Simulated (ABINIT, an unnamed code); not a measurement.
# ZnWO4 (P2/c): one GW calculation in two programs, part 3 of 3

At matched settings, how closely do two programs agree for ZnWO4 (P2/c)?

ABINIT 10.8.3 and the unnamed code; LDA and many-body steps on it, plane waves. Known limits of the many-body steps: not at the basis limit; d shell near the gap, gap tends to lie low; no spin-orbit coupling; coarse k mesh.

So far. Step 6 (ABINIT, norm-conserving, contour deformation): Against G0W0 in ABINIT (4×2×2 mesh, 219 bands, screening to 141.5 eV, Godby-Needs plasmon pole), the gap moves by −0.058 eV. Step 7 (unnamed code, norm-conserving, Godby-Needs plasmon pole): Against G0W0 in ABINIT (4×2×2 mesh, 219 bands, screening to 141.5 eV, Godby-Needs plasmon pole), the gap moves by +0.063 eV.

## (8) the unnamed code, PAW, contour deformation

This step: G0W0 on LDA, plane waves, PAW.

File input.yaml:

```yaml
crystal:
  lattice:
    - [4.6986, 0.0, 0.0]
    - [0.0, 5.7293, 0.0]
    - [-0.052988409, 0.0, 4.9364156144]
  atoms:
    - { symbol: Zn, position: [0.5, 0.684, 0.25] }
    - { symbol: Zn, position: [0.5, 0.316, 0.75] }
    - { symbol: W, position: [0.0, 0.18258, 0.25] }
    - { symbol: W, position: [0.0, 0.81742, 0.75] }
    - { symbol: O, position: [0.2169, 0.1051, 0.9363] }
    - { symbol: O, position: [0.7831, 0.1051, 0.5637] }
    - { symbol: O, position: [0.7831, 0.8949, 0.0637] }
    - { symbol: O, position: [0.2169, 0.8949, 0.4363] }
    - { symbol: O, position: [0.2565, 0.3777, 0.3996] }
    - { symbol: O, position: [0.7435, 0.3777, 0.1004] }
    - { symbol: O, position: [0.7435, 0.6223, 0.6004] }
    - { symbol: O, position: [0.2565, 0.6223, 0.8996] }
kpoints:
  mp_grid: { grid: [4, 2, 2] }
hamiltonian:
  xc: lda
scf:
  occupations: { method: fixed }
gw:
  n_empty_bands: 161
  ecut_chi: 141.5
  qp_bands: [v2, c2]
  qp_kpoints: [[0.0, 0.5, 0.0], [0.0, 0.0, 0.0]]
  screening: { model: contour_deformation }
```

Started as:

```console
$ dft run input.yaml --threads 16 --pin off --max-ram 29491MiB --backend cpu --events-out ev --progress --plain --runs-dir out
```

Numbers of over 12 decimals in the logs are rounded to 6 here.

The program printed:

```text
[...]
Crystal: 12 atoms, lattice volume = 132.887 Å³
Basis set: ecut = 420 eV, 2605 PW (Γ)
Bands: 62, of which v1, the nominal top of the filled ones, is band 50 counted from 1 (49 counted from 0)
Symmetry: 4 space group operations
[...]
k-points: 12 of 16
[...]
SCF iter   1: F=—  HF=-31197.938360 eV  |F-HF|=—  |Δ(HF+E_count)|=         —  Δρ=2.17e-2  dr2=5.78e-1  ethr=1.77e-3  ⟨swp⟩=5.0  Hψ=2655  notcnv=0  defer=113
[...]
SCF iter   9: F=-31197.809293 eV  HF=-31197.809293 eV  |F-HF|=6.34e-9  |Δ(HF+E_count)|=   3.67e-8  Δρ=4.22e-6  dr2=3.26e-8  ethr=1.00e-10  ⟨swp⟩=10.5  Hψ=2568  notcnv=0
SCF 1 converged in 9 iterations: F = -31197.809293 eV  dr2 = 3.26e-8
[...]
NSCF: frozen V_eff on 12 k-points
G₀W₀ screening: q 1/12
[... further progress lines ...]
[...]
SCF converged after 9 iterations
Free energy (F): -31197.809293 eV
[...]
Internal energy: -31197.809293 eV  (E = F + TS)
E sigma→0 (E₀):  -31197.809293 eV
Fermi energy:    8.208644 eV
[...]
--- Band table (eV; the first three rows and the last of 12) ---
  k-point 0: bands = [... 46 lower, 7.5146, 7.8590, 7.9321, 7.9566, 11.5261, 11.9817, 12.0139, 12.0242, ... 8 higher]
  k-point 1: bands = [... 46 lower, 7.6890, 7.6890, 8.0976, 8.0976, 11.5670, 11.5670, 12.0119, 12.0119, ... 8 higher]
  k-point 2: bands = [... 46 lower, 7.5696, 7.6990, 7.7079, 8.2086, 11.0598, 11.9874, 12.1256, 12.3370, ... 8 higher]
  k-point 11: bands = [... 46 lower, 7.3396, 7.3396, 7.8695, 7.8695, 11.8387, 11.8387, 12.0878, 12.0878, ... 8 higher]
--- G₀W₀: contour deformation, 6 samples at zero and on the imaginary axis and 1 off it, 16 q-points, 161 empty bands' worth ---
[...]
0    49      7.9321   -26.3450     5.0404   -21.2655  0.7293     7.8930     7.8931  root
     0    50      7.9566   -27.5817     4.9824   -22.5237  0.7370     7.8809     7.8811  root
     0    51     11.5261   -15.7240    -3.7469   -21.0211  0.7755    13.1124    13.0763  root
     0    52     11.9817   -16.3037    -4.1651   -22.0514  0.7682    13.6098    13.5643  root
     2    49      7.7079   -30.2091     5.2546   -24.6741  0.7359     7.4263     7.4276  root
     2    50      8.2086   -29.4566     5.1498   -24.1680  0.7406     8.0695     8.0698  root
     2    51     11.0598   -15.5926    -4.1557   -21.2787  0.7826    12.6252    12.5902  root
     2    52     11.9874   -16.4867    -4.2236   -22.3425  0.7678    13.6678    13.6196  root
```

The job ended after 40 s (16 threads of Arm Neoverse N1, shared host; peak memory 1.6 GiB).

Numbers from this step:

```
G0W0 gap on the points computed : 4.520 eV
starting gap on the mesh        : 2.851 eV
Z at the valence top            : 0.7406
Z at the conduction bottom      : 0.7826
k of the valence top            : 0, -0.5, 0
k of the conduction bottom      : 0, -0.5, 0
gap by the linearised equation  : 4.556 eV
```

Against G0W0 in ABINIT (4×2×2 mesh, 219 bands, screening to 141.5 eV, contour deformation), the gap moves by −0.105 eV.

## (9) the unnamed code, norm-conserving, contour deformation

This step: G0W0 on LDA, plane waves, norm-conserving pseudopotentials.

input.yaml: that of step 8 with these lines changed.

```diff
@@ -22,2 +22,3 @@
   xc: lda
+  pseudopotentials: { kind: nc, accuracy: standard }
 scf:
@@ -30 +31,4 @@
   screening: { model: contour_deformation }
+  pair_densities: pseudo
+basis:
+  ecutwfc: 979.61
```

The program printed:

```text
[...]
Crystal: 12 atoms, lattice volume = 132.887 Å³
Basis set: ecut = 979.61 eV, 9239 PW (Γ)
Bands: 70, of which v1, the nominal top of the filled ones, is band 58 counted from 1 (57 counted from 0)
Symmetry: 4 space group operations
[...]
k-points: 12 of 16
[...]
0    59     12.4056   -12.5438    -3.7322   -17.7311  0.7760    13.8918    13.8607  root
     0    60     12.8620   -12.5978    -4.1537   -18.2498  0.7685    14.4000    14.3602  root
     2    57      8.5734   -24.8807     4.9635   -19.6518  0.7302     8.3068     8.3080  root
     2    58      9.0609   -27.2658     5.0902   -21.8446  0.7436     8.7282     8.7299  root
     2    59     11.9440   -11.8452    -4.1655   -17.4798  0.7826    13.4449    13.4131  root
     2    60     12.8678   -12.5471    -4.2126   -18.3131  0.7682    14.4638    14.4212  root
[key lines of the parts left out:]
SCF converged after 10 iterations
Free energy (F): -19102.153921 eV
Fermi energy:    9.060882 eV
```

Elapsed: 60 s, on 16 threads; peak memory 3.6 GiB.

Numbers from this step:

```
G0W0 gap on the points computed : 4.683 eV
starting gap on the mesh        : 2.883 eV
k of the valence top            : 0, -0.5, 0
k of the conduction bottom      : 0, -0.5, 0
gap by the linearised equation  : 4.717 eV
```

Against G0W0 in ABINIT (4×2×2 mesh, 219 bands, screening to 141.5 eV, contour deformation), the gap moves by +0.058 eV.

## (10) The runs together

Times are wall times on the hardware named with each run, good to a factor of about two. A run's time includes the screening step that it read.

| run | mesh | bands | screening cutoff (eV) | DFT gap (eV) | gap on the mesh (eV) | direct (eV) | ε∞ used | time |
| --- | --- | --- | --- | --- | --- | --- | --- | --- |
| ABINIT, norm-conserving, Godby-Needs plasmon pole | 4×2×2 | 219 | 141.5 | 2.885 | 4.683 | 4.683 | 5.53 | - |
| ABINIT, norm-conserving, contour deformation | 4×2×2 | 219 | 141.5 | 2.885 | 4.625 | 4.625 | 5.64 | - |
| unnamed code, norm-conserving, Godby-Needs plasmon pole | 4×2×2 | 219 | 141.5 | 2.883 | 4.746 | - | 5.27 | 45 s |
| unnamed code, PAW, contour deformation | 4×2×2 | 211 | 141.5 | 2.851 | 4.520 | - | 5.31 | 40 s |
| unnamed code, norm-conserving, contour deformation | 4×2×2 | 219 | 141.5 | 2.883 | 4.683 | - | 5.27 | 60 s |

## (11) Outcome

| Property | Result |
| --- | --- |
| ABINIT, norm-conserving, Godby-Needs plasmon pole | 4.683 eV |
| ABINIT, norm-conserving, contour deformation | 4.625 eV |
| unnamed code, norm-conserving, Godby-Needs plasmon pole | 4.746 eV |
| unnamed code, PAW, contour deformation | 4.520 eV |
| unnamed code, norm-conserving, contour deformation | 4.683 eV |
| known limits | not at the basis limit; d shell near the gap, gap tends to lie low; no spin-orbit coupling; coarse k mesh |

What this shows: unnamed code, norm-conserving, Godby-Needs plasmon pole lies +0.063 eV from ABINIT, norm-conserving, Godby-Needs plasmon pole; the starts differ by −0.002 eV and the shifts by +0.064 eV. The unnamed code solves the quasiparticle equation for its root while ABINIT linearises it; linearised, the unnamed code gives 4.754 eV, +0.071 eV from ABINIT. The unnamed code, PAW, contour deformation lies −0.105 eV from ABINIT, norm-conserving, contour deformation; the starts differ by −0.034 eV and the shifts by −0.071 eV. The unnamed code solves the quasiparticle equation for its root while ABINIT linearises it; linearised, the unnamed code gives 4.556 eV, −0.069 eV from ABINIT. The unnamed code, norm-conserving, contour deformation lies +0.058 eV from ABINIT, norm-conserving, contour deformation; the starts differ by −0.002 eV and the shifts by +0.060 eV. The unnamed code solves the quasiparticle equation for its root while ABINIT linearises it; linearised, the unnamed code gives 4.717 eV, +0.092 eV from ABINIT. Rows with PAW differ in potentials and in the treatment of core-valence exchange; only pairs with norm-conserving files and the same frequency model test the programs themselves. The unnamed code builds its density on the GW mesh itself and its time holds the whole chain; ABINIT read a density from a denser mesh. Bands and cutoff are finite, so the gap is not at the basis limit. The miss can reach some tenths of an eV and take either sign; the mesh is an error of its own. In the G0W0 runs levels were corrected at 2 k points alone, so a gap called «on the mesh» is the least over those, and an edge elsewhere would be missed. The 4×2×2 mesh is coarse for this cell (its supercell is 10 Å along the shortest edge). The RPA ε∞ on it, from the LDA start, is 5.01, 5.09 and 5.72; such meshes misread the long-range screening, most where the gap is narrow. A d shell, filled or nearly so, lies near the gap. One-shot GW converges very slowly in bands there, not always from below, and on a semilocal start the gap tends to come out low; starts rich in exact exchange can overshoot instead. The many-body steps are scalar-relativistic: spin-orbit coupling is not in them.

[Paths, hosts, dates, memory and timing lines, banners, echoed tables and standing remarks are left out of the program output.]

[Logs are printed without paths, hosts, clocks, repeated set-up lines and the standing remarks that a program may print on its own settings, such as how far it seeks lower states.]

[Runs of the session that timed out or met a known fault of the program may be left out.]

[Hosts, paths, dates, database ids (printed as entryN), source tags and the programs' standing remarks are cut or masked in the printed files.]

[G0W0 gaps are taken among the corrected bands and points alone; a level outside them can change the order at an edge.]

[Where the unnamed code stands beside ABINIT at settings called matched, ABINIT's density can come from a denser mesh and the files from another edition; pairs whose starting gaps differed by over 0.03 eV were left out, so agreement reads better than it is.]
